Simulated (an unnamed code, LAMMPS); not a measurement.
## Molecular dynamics of 42Ga2O3-58Al2O3 (mol %) with crystalline order left by the classical run (95 atoms)

How do the atoms of 42Ga2O3-58Al2O3 (mol %) with crystalline order left by the classical run (95 atoms) move, and what local order do they keep?

Program: the unnamed code. Level of theory: Kohn-Sham DFT, revPBE, PAW (set soft_2), plane waves. Results are calculated unless marked as measured.

## Step 1: Starting point

The cell holds 95 atoms: 16 Ga, 22 Al and 57 O. Cell: a = 9.820 Å, b = 9.820 Å, c = 9.820 Å, α = 90.0°, β = 90.0°, γ = 90.0°. 95 atoms (16 Fe, 22 Al, 57 O) placed at random at 3.62 g/cm³, melted at 5000 K for 10 ps at fixed volume with the Morse and Coulomb pair potential with partial charges (Pedone, Malavasi, Menziani, Cormack and Segre, J. Phys. Chem. B 110, 11780 (2006)). Quenched from 5000 K to 300 K at 100 K/ps and fixed volume, held 10 ps at zero pressure, then minimised at fixed cell. Then Fe was replaced by Ga and the cell scaled by 1.006 (the potential has no terms for the new elements, so the cell is a start for a DFT relaxation).

Limits known from the start: The quench rate of 100 K/ps far exceeds what a furnace or splat quench reaches, so expect more defects and frozen-in strain than in a real sample. The starting topology of bonds comes from the classical model. The Brillouin zone is sampled at Γ only, in a cell whose shortest periodic width is 10 Å.

## Step 2: How the cell was made

A classical potential makes the cell.

This step: classical MD, Morse and Coulomb pair potential with partial charges (Pedone, Malavasi, Menziani, Cormack and Segre, J. Phys. Chem. B 110, 11780 (2006)) (LAMMPS 22 Jul 2025 - Update 4).

in.lmp reads:

```
# melt-quench of Fe16Al22O57
units metal
atom_style charge
boundary p p p
region box block 0 10.3205 0 10.3205 0 10.3205
create_box 3 box
mass 1 55.8450   # Fe
mass 2 26.9815   # Al
mass 3 15.9990   # O
create_atoms 1 random 16 544888 NULL overlap 1.5 maxtry 2000
create_atoms 2 random 22 544895 NULL overlap 1.5 maxtry 2000
create_atoms 3 random 57 544902 NULL overlap 1.5 maxtry 2000
pair_style hybrid/overlay pedone 5.5 coul/long 8.0
pair_coeff * * coul/long
pair_coeff 1 3 pedone 0.418981 1.620376 2.382183 2   # Fe-O
pair_coeff 2 3 pedone 0.361581 1.900442 2.164818 0.9   # Al-O
pair_coeff 3 3 pedone 0.042395 1.379316 3.618701 22   # O-O
set type 1 charge 1.8
set type 2 charge 1.8
set type 3 charge -1.2
kspace_style pppm 1.0e-4
neigh_modify delay 0 every 1 check yes
thermo_style custom step time temp pe press density
thermo_modify norm yes
timestep 0.002
thermo 100
min_style cg
minimize 1e-4 1e-4 200 2000
reset_timestep 0
velocity all create 5000 544889 mom yes dist gaussian
fix lim all nve/limit 0.05
fix lan all langevin 5000 5000 0.2 544890 zero yes
thermo 500
run 1000 post no
# [... 10 lines left out ...]
thermo 1666
fix md all npt temp 300 300 0.2 iso 0 0 2
run 5000 post no
unfix md
thermo 100
min_style cg
minimize 0 1e-3 2000 20000
write_dump all custom glass.dump id type xs ys zs modify sort id
```

On the command line:

```console
$ lmp -in in.lmp -log none -nocite
```

Numbers of over 12 decimals in the logs are rounded to 6 here.

Log:

```text
LAMMPS (22 Jul 2025 - Update 4)
Created orthogonal box = (0 0 0) to (10.3205 10.3205 10.3205)
Created 16 atoms
Created 22 atoms
Created 57 atoms
PPPM initialization ...
  G vector (1/distance) = 0.38738938
  grid = 12 12 12
  estimated relative force accuracy = 4.2781959e-05
   Step          Time           Temp          PotEng         Press         Density
         0   0              0             -3.7335021      661065.43      3.623992
        75   0.15           0             -13.344242     -111686.43      3.623992
75 steps with 95 atoms
Minimization stats:
  Stopping criterion = energy tolerance
  Energy initial, next-to-last, final =
     -3.73350211183216  -13.3434349704661  -13.3442424170861
  Force two-norm initial, final = 282.03254 1.9809719
  Iterations, force evaluations = 75 94
   Step          Time           Temp          PotEng         Press         Density
[... 12 lines left out ...]
[... 1 line left out ...]
5000 steps with 95 atoms
   Step          Time           Temp          PotEng         Press         Density
[... 12 lines left out ...]
23500 steps with 95 atoms
   Step          Time           Temp          PotEng         Press         Density
[... 3 lines left out ...]
     33320   66.64          302.81849     -13.508825      7410.5835      4.2961599
     34500   69             302.3656      -13.50821       3457.2706      4.2832091
5000 steps with 95 atoms
   Step          Time           Temp          PotEng         Press         Density
     34500   69             302.3656      -13.508183      3501.9499      4.2832091
     34513   69.026         302.3656      -13.54806      -5922.7382      4.2832091
13 steps with 95 atoms
Minimization stats:
  Stopping criterion = linesearch alpha is zero
  Energy initial, next-to-last, final =
     -13.5081832219044  -13.5480595742778  -13.5480595742778
  Force two-norm initial, final = 12.39455 0.58122264
  Iterations, force evaluations = 13 61
```

## Step 3: Single point at the start

A single point comes first, to see the forces before anything moves.

input.yaml reads:

```yaml
crystal:
  lattice:
    - [9.81985, 0.0, 0.0]
    - [0.0, 9.81985, 0.0]
    - [0.0, 0.0, 9.81985]
  atoms:
    - { symbol: Ga, position: [0.4423, 0.91222, 0.70249] }
    - { symbol: Ga, position: [0.22053, 0.69405, 0.74208] }
    - { symbol: Ga, position: [0.71797, 0.04625, 0.88625] }
    - { symbol: Ga, position: [0.20706, 0.80497, 0.0287] }
    - { symbol: Ga, position: [0.02935, 0.46206, 0.30495] }
    - { symbol: Ga, position: [0.58349, 0.01844, 0.43022] }
    - { symbol: Ga, position: [0.98077, 0.05649, 0.11156] }
    - { symbol: Ga, position: [0.2915, 0.03675, 0.2305] }
    - { symbol: Ga, position: [0.56123, 0.49261, 0.37029] }
    - { symbol: Ga, position: [0.72144, 0.59049, 0.83636] }
    - { symbol: Ga, position: [0.7622, 0.49505, 0.10097] }
    - { symbol: Ga, position: [0.7802, 0.70738, 0.3804] }
    - { symbol: Ga, position: [0.01439, 0.51763, 0.95983] }
    - { symbol: Ga, position: [0.03175, 0.22893, 0.5426] }
    - { symbol: Ga, position: [0.92323, 0.27753, 0.80382] }
    - { symbol: Ga, position: [0.94386, 0.80664, 0.84851] }
    - { symbol: Al, position: [0.1323, 0.02251, 0.8056] }
    - { symbol: Al, position: [0.73488, 0.8139, 0.63184] }
    - { symbol: Al, position: [0.63157, 0.33219, 0.86404] }
    - { symbol: Al, position: [0.67443, 0.26073, 0.59164] }
    - { symbol: Al, position: [0.15368, 0.26084, 0.9836] }
    - { symbol: Al, position: [0.4006, 0.46994, 0.93322] }
    - { symbol: Al, position: [0.06931, 0.77994, 0.28114] }
    - { symbol: Al, position: [0.88531, 0.00728, 0.42201] }
    - { symbol: Al, position: [0.34372, 0.75761, 0.43061] }
    - { symbol: Al, position: [0.95571, 0.54738, 0.59586] }
    - { symbol: Al, position: [0.14083, 0.92371, 0.54771] }
    - { symbol: Al, position: [0.57623, 0.24606, 0.16022] }
    - { symbol: Al, position: [0.42401, 0.13751, 0.93669] }
    - { symbol: Al, position: [0.27405, 0.4506, 0.62264] }
    - { symbol: Al, position: [0.29809, 0.30015, 0.23118] }
    - { symbol: Al, position: [0.51496, 0.5908, 0.64648] }
    - { symbol: Al, position: [0.50713, 0.81429, 0.2168] }
    - { symbol: Al, position: [0.31132, 0.55731, 0.18322] }
    - { symbol: Al, position: [0.77354, 0.81159, 0.11235] }
    - { symbol: Al, position: [0.33966, 0.17266, 0.54038] }
    - { symbol: Al, position: [0.47463, 0.78111, 0.94491] }
    - { symbol: Al, position: [0.79087, 0.24308, 0.3328] }
    - { symbol: O, position: [0.09239, 0.85499, 0.69911] }
    - { symbol: O, position: [0.09974, 0.38029, 0.85886] }
    - { symbol: O, position: [0.92618, 0.37864, 0.63385] }
    - { symbol: O, position: [0.60349, 0.79215, 0.0621] }
    - { symbol: O, position: [0.07112, 0.92918, 0.9464] }
    - { symbol: O, position: [0.37894, 0.63741, 0.02192] }
    - { symbol: O, position: [0.85325, 0.85384, 0.49852] }
    - { symbol: O, position: [0.21977, 0.2912, 0.59062] }
    - { symbol: O, position: [0.32212, 0.82987, 0.85078] }
    - { symbol: O, position: [0.90394, 0.78369, 0.23223] }
    - { symbol: O, position: [0.44614, 0.30116, 0.86316] }
    - { symbol: O, position: [0.51706, 0.00134, 0.86261] }
    - { symbol: O, position: [0.73726, 0.33225, 0.19119] }
    - { symbol: O, position: [0.26812, 0.4099, 0.05316] }
    - { symbol: O, position: [0.86381, 0.65462, 0.70896] }
    - { symbol: O, position: [0.40395, 0.91822, 0.36976] }
    - { symbol: O, position: [0.42228, 0.48953, 0.52378] }
    - { symbol: O, position: [0.15429, 0.20012, 0.15523] }
    - { symbol: O, position: [0.28595, 0.01428, 0.62022] }
    - { symbol: O, position: [0.13451, 0.56345, 0.61895] }
    - { symbol: O, position: [0.46549, 0.39461, 0.22574] }
    - { symbol: O, position: [0.12621, 0.93197, 0.20201] }
    - { symbol: O, position: [0.35204, 0.53599, 0.77034] }
    - { symbol: O, position: [0.57127, 0.71592, 0.79199] }
    - { symbol: O, position: [0.69048, 0.59708, 0.25002] }
    - { symbol: O, position: [0.64666, 0.66051, 0.52981] }
    - { symbol: O, position: [0.59293, 0.48362, 0.97496] }
    - { symbol: O, position: [0.41891, 0.66808, 0.29779] }
    - { symbol: O, position: [0.97128, 0.19087, 0.97199] }
    - { symbol: O, position: [0.63452, 0.19826, 0.9947] }
    - { symbol: O, position: [0.09973, 0.67133, 0.89935] }
    - { symbol: O, position: [0.68654, 0.3669, 0.4506] }
    - { symbol: O, position: [0.86877, 0.07889, 0.2663] }
    - { symbol: O, position: [0.4064, 0.16472, 0.11289] }
    - { symbol: O, position: [0.37382, 0.88863, 0.10973] }
    - { symbol: O, position: [0.78063, 0.12895, 0.50134] }
    - { symbol: O, position: [0.59444, 0.9163, 0.59007] }
    - { symbol: O, position: [0.82986, 0.43092, 0.90098] }
    - { symbol: O, position: [0.93818, 0.58858, 0.42386] }
    - { symbol: O, position: [0.60114, 0.14425, 0.29775] }
    [... 11 atom lines left out ...]
    - { symbol: O, position: [0.81745, 0.95656, 0.0281] }
    - { symbol: O, position: [0.833, 0.68144, 0.98175] }
    - { symbol: O, position: [0.79432, 0.90287, 0.77242] }
    - { symbol: O, position: [0.96177, 0.30324, 0.37713] }
    - { symbol: O, position: [0.0214, 0.12297, 0.71528] }
    - { symbol: O, position: [0.65352, 0.86249, 0.30626] }
kpoints:
  mp_grid: { grid: [1, 1, 1] }
hamiltonian:
  xc: revpbe
scf:
  occupations: { method: fixed }
output:
  forces: true
```

On the command line:

```console
$ dft run input.yaml --threads 4 --pin off --max-ram 8192MiB --backend cpu --events-out ev --progress --plain --runs-dir out
```

Log:

```text
Engine: dft, aarch64-unknown-linux-gnu
Pseudopotentials: kind: paw
Pseudopotential: Ga, paw, valence charge 13, recommended cutoff 420 eV (normal), Ga.paw
Pseudopotential: Al, paw, valence charge 3, recommended cutoff 420 eV (normal), Al.paw
Pseudopotential: O, paw, valence charge 6, recommended cutoff 420 eV (normal), O.paw
[... 5 lines on functional and potentials left out ...]
Crystal: 95 atoms, lattice volume = 946.923 Å³
Basis set: ecut = 420 eV, 18613 PW (Γ), exchange–correlation on 144×144×144 points (8 copies of the dense FFT grid, shifted against one another)
Bands: 403, of which v1, the nominal top of the filled ones, is band 308 counted from 1 (307 counted from 0)
Symmetry: 1 space group operations
Space group: P1 (ITA 1), of the structure as read, at distance tolerance 9.8e-5 Å
k-points: 1
[... 10 lines on functional and potentials left out ...]
Initial density: superposition of atomic densities (neutral atoms: chi_scale 0, normalization atom), corrected by the library's trained network
Initial wavefunctions: pseudopotential atomic-orbital guess
Functional: x = revpbe(κ = 1.245, μ = 0.219515), c = pbe(β = 0.066725)
SCF iter   1: F=—  HF=-104953.839817 eV  |F-HF|=—  |Δ(HF+E_count)|=         —  Δρ=4.48e-3  dr2=1.86e-1  ethr=1.77e-3  ⟨swp⟩=5.0  Hψ=1280  notcnv=0  defer=92
preconditioner: auto → Resta (q_TF=auto, 2.540 Å⁻¹)  ε∞=4.0  [insulator: Δε(μ)=2.678 eV  Ē_g=17.397 eV  n_scr=250 (ndim 8)  ℏωp=29.9 eV  f_vac=0.016  ε∞_Penn≈4.0]
SCF iter   2: F=—  HF=-104953.808693 eV  |F-HF|=—  |Δ(HF+E_count)|=   3.11e-2  Δρ=2.13e-3  dr2=2.65e-2  ethr=3.01e-5  ⟨swp⟩=2.0  Hψ=720  notcnv=0  defer=93
SCF iter   3: F=—  HF=-104953.810984 eV  |F-HF|=—  |Δ(HF+E_count)|=   2.29e-3  Δρ=8.90e-4  dr2=7.30e-3  ethr=4.31e-6  ⟨swp⟩=3.0  Hψ=602  notcnv=0  defer=93
SCF iter   4: F=—  HF=-104953.811796 eV  |F-HF|=—  |Δ(HF+E_count)|=   8.12e-4  Δρ=2.40e-4  dr2=4.96e-4  ethr=1.19e-6  ⟨swp⟩=2.0  Hψ=485  notcnv=0  defer=93
SCF iter   5: F=—  HF=-104953.811947 eV  |F-HF|=—  |Δ(HF+E_count)|=   1.51e-4  Δρ=1.19e-4  dr2=1.20e-4  ethr=8.06e-8  ⟨swp⟩=2.0  Hψ=618  notcnv=0  defer=93
SCF iter   6: F=—  HF=-104953.812013 eV  |F-HF|=—  |Δ(HF+E_count)|=   6.58e-5  Δρ=3.67e-5  dr2=1.34e-5  ethr=1.95e-8  ⟨swp⟩=2.0  Hψ=591  notcnv=0  defer=90
SCF iter   7: F=—  HF=-104953.813314 eV  |F-HF|=—  |Δ(HF+E_count)|=   1.30e-3  Δρ=2.05e-5  dr2=3.79e-6  ethr=2.18e-9  ⟨swp⟩=2.0  Hψ=711  notcnv=0  defer=90
SCF iter   8: F=—  HF=-104953.813317 eV  |F-HF|=—  |Δ(HF+E_count)|=   2.16e-6  Δρ=4.96e-6  dr2=2.69e-7  ethr=6.15e-10  ⟨swp⟩=2.0  Hψ=616  notcnv=0  defer=90
SCF iter   9: F=—  HF=-104953.813317 eV  |F-HF|=—  |Δ(HF+E_count)|=   4.20e-7  Δρ=4.13e-6  dr2=1.30e-7  ethr=1.62e-11  ⟨swp⟩=4.0  Hψ=1263  notcnv=0
SCF iter  10: F=-104953.813317 eV  HF=-104953.813317 eV  |F-HF|=1.05e-8  |Δ(HF+E_count)|=   1.18e-9  Δρ=1.04e-6  dr2=9.48e-9  ethr=1.62e-11  ⟨swp⟩=4.0  Hψ=1149  notcnv=0
SCF 1 converged in 10 iterations: F = -104953.813317 eV  dr2 = 9.48e-9
  greatest PAW one-centre occupation: 0.998 electrons in one spin orbital (limit 2), on the Ga atom at site 1 (counted from 0), in its partial waves of l = 2
SCF converged after 10 iterations
Free energy (F): -104953.813317 eV
Harris-Foulkes:  -104953.813317 eV  (|F-HF|=1.05e-8)
Internal energy: -104953.813317 eV  (E = F + TS)
E sigma→0 (E₀):  -104953.813317 eV
Fermi energy:    7.897645 eV
--- Per-component energies (eV) ---
  E_band       = -503.636787
  E_kinetic    = 12590.252249
  E_local      = -55338.597058  (includes V_loc(G=0)·N_el)
  E_nonlocal   = 9849.971073
  E_hartree    = 24173.298355
  E_xc         = -6229.289368
  E_vxc        = -6980.522743  (∫ρ·V_xc dr)
  E_paw        = -51474.609111  (= ΣΔE_a)
  E_vpaw       = -8971.472715  (= ΣTr[D̂ρ^β])
  E_aug_tail   = 0.139655  (compensation charges beyond the density's cutoff)
  E_ewald      = -38522.351272
  E_core_change = -2.627840  (= ΣΔE_core)
  E_smearing   = -0.000000  (= −TS)
  E_closure    = 0.000000  (closes the sum)
  Σ components = -104953.813317   (vs F -104953.813317, Δ=0.00e0)
--- Forces (eV/Å), atoms counted from 1 ---
  atom   1  Ga    -0.29659881     0.27266763    -0.76286068
  atom   2  Ga    -0.04024958    -0.12879335    -0.13557868
  atom   3  Ga    -0.29919146    -0.27265011     0.44467214
  atom   4  Ga    -0.03988587    -0.15668664     0.87977979
  atom   5  Ga     0.27762720    -0.33074295     0.07242307
  atom   6  Ga    -0.52097766    -0.15178702    -0.56108339
  atom   7  Ga    -0.18238029     0.39235513     0.00812733
  atom   8  Ga     0.11091087    -0.25734263    -0.06853482
  atom   9  Ga     0.33192184    -0.81870028     0.16174096
  atom  10  Ga     0.19511891    -0.43160767     0.05250627
  atom  11  Ga     0.06807391    -0.71393747     0.37044974
  atom  12  Ga    -0.34377452     0.16195305    -0.20479574
  atom  13  Ga    -0.13510700    -0.81517900    -0.22585537
  atom  14  Ga     0.14406518     0.32444676     0.40948314
[...]
atom  94  O     -1.05548275     1.44898506    -1.08886382
  atom  95  O      1.14340189     0.14138399     0.27317354
  max |Σ_I F_I| component: 4.62e-5 eV/Å
```

The job ended after 9.9 s (4 threads of Arm Neoverse V2, shared host; peak memory 1.3 GiB; 37 s of CPU time).

The run gave:

| Item | Value |
| --- | --- |
| free energy | -104953.8133 eV |
| free energy per atom | -1104.7770 eV/atom |
| SCF cycles | 10 |
| r.m.s. force component | 0.5775 eV/Å |
| longest force | 2.183 eV/Å |
| Fermi energy | 7.898 eV |

The r.m.s. force component of 0.58 eV/Å sets the starting point.

Neighbours are counted within 2.49 Å (O-Al), 2.50 Å (O-Ga).

Length of the force by element and coordination:

| element | coordination | atoms | mean length of the force (eV/Å) | spread | least | most |
| --- | --- | --- | --- | --- | --- | --- |
| Al | all | 22 | 0.806 | 0.314 | 0.331 | 1.72 |
| Al | 4 | 7 | 0.739 | 0.232 | 0.354 | 1.02 |
| Al | 5 | 8 | 0.757 | 0.106 | 0.572 | 0.873 |
| Al | 6 | 7 | 0.929 | 0.47 | 0.331 | 1.72 |
| Ga | all | 16 | 0.627 | 0.243 | 0.191 | 1.04 |
| Ga | 4 | 1 | 0.438 | 0 | 0.438 | 0.438 |
| Ga | 5 | 3 | 0.667 | 0.137 | 0.542 | 0.857 |
| Ga | 6 | 11 | 0.609 | 0.265 | 0.191 | 1.04 |
| Ga | 7 | 1 | 0.894 | 0 | 0.894 | 0.894 |
| O | all | 57 | 1.02 | 0.454 | 0.183 | 2.18 |
| O | 3 | 29 | 1.12 | 0.449 | 0.482 | 2.10 |
| O | 4 | 25 | 0.995 | 0.408 | 0.183 | 2.18 |
| O | 5 | 3 | 0.333 | 0.0904 | 0.224 | 0.445 |

[end of part 1 of 3]

[Logs are printed without paths, hosts, clocks, repeated set-up lines and the standing remarks that a program may print on its own settings, such as how far it seeks lower states.]

[Hosts, paths, dates, database ids (printed as entryN), source tags and the programs' standing remarks are cut or masked in the printed files.]
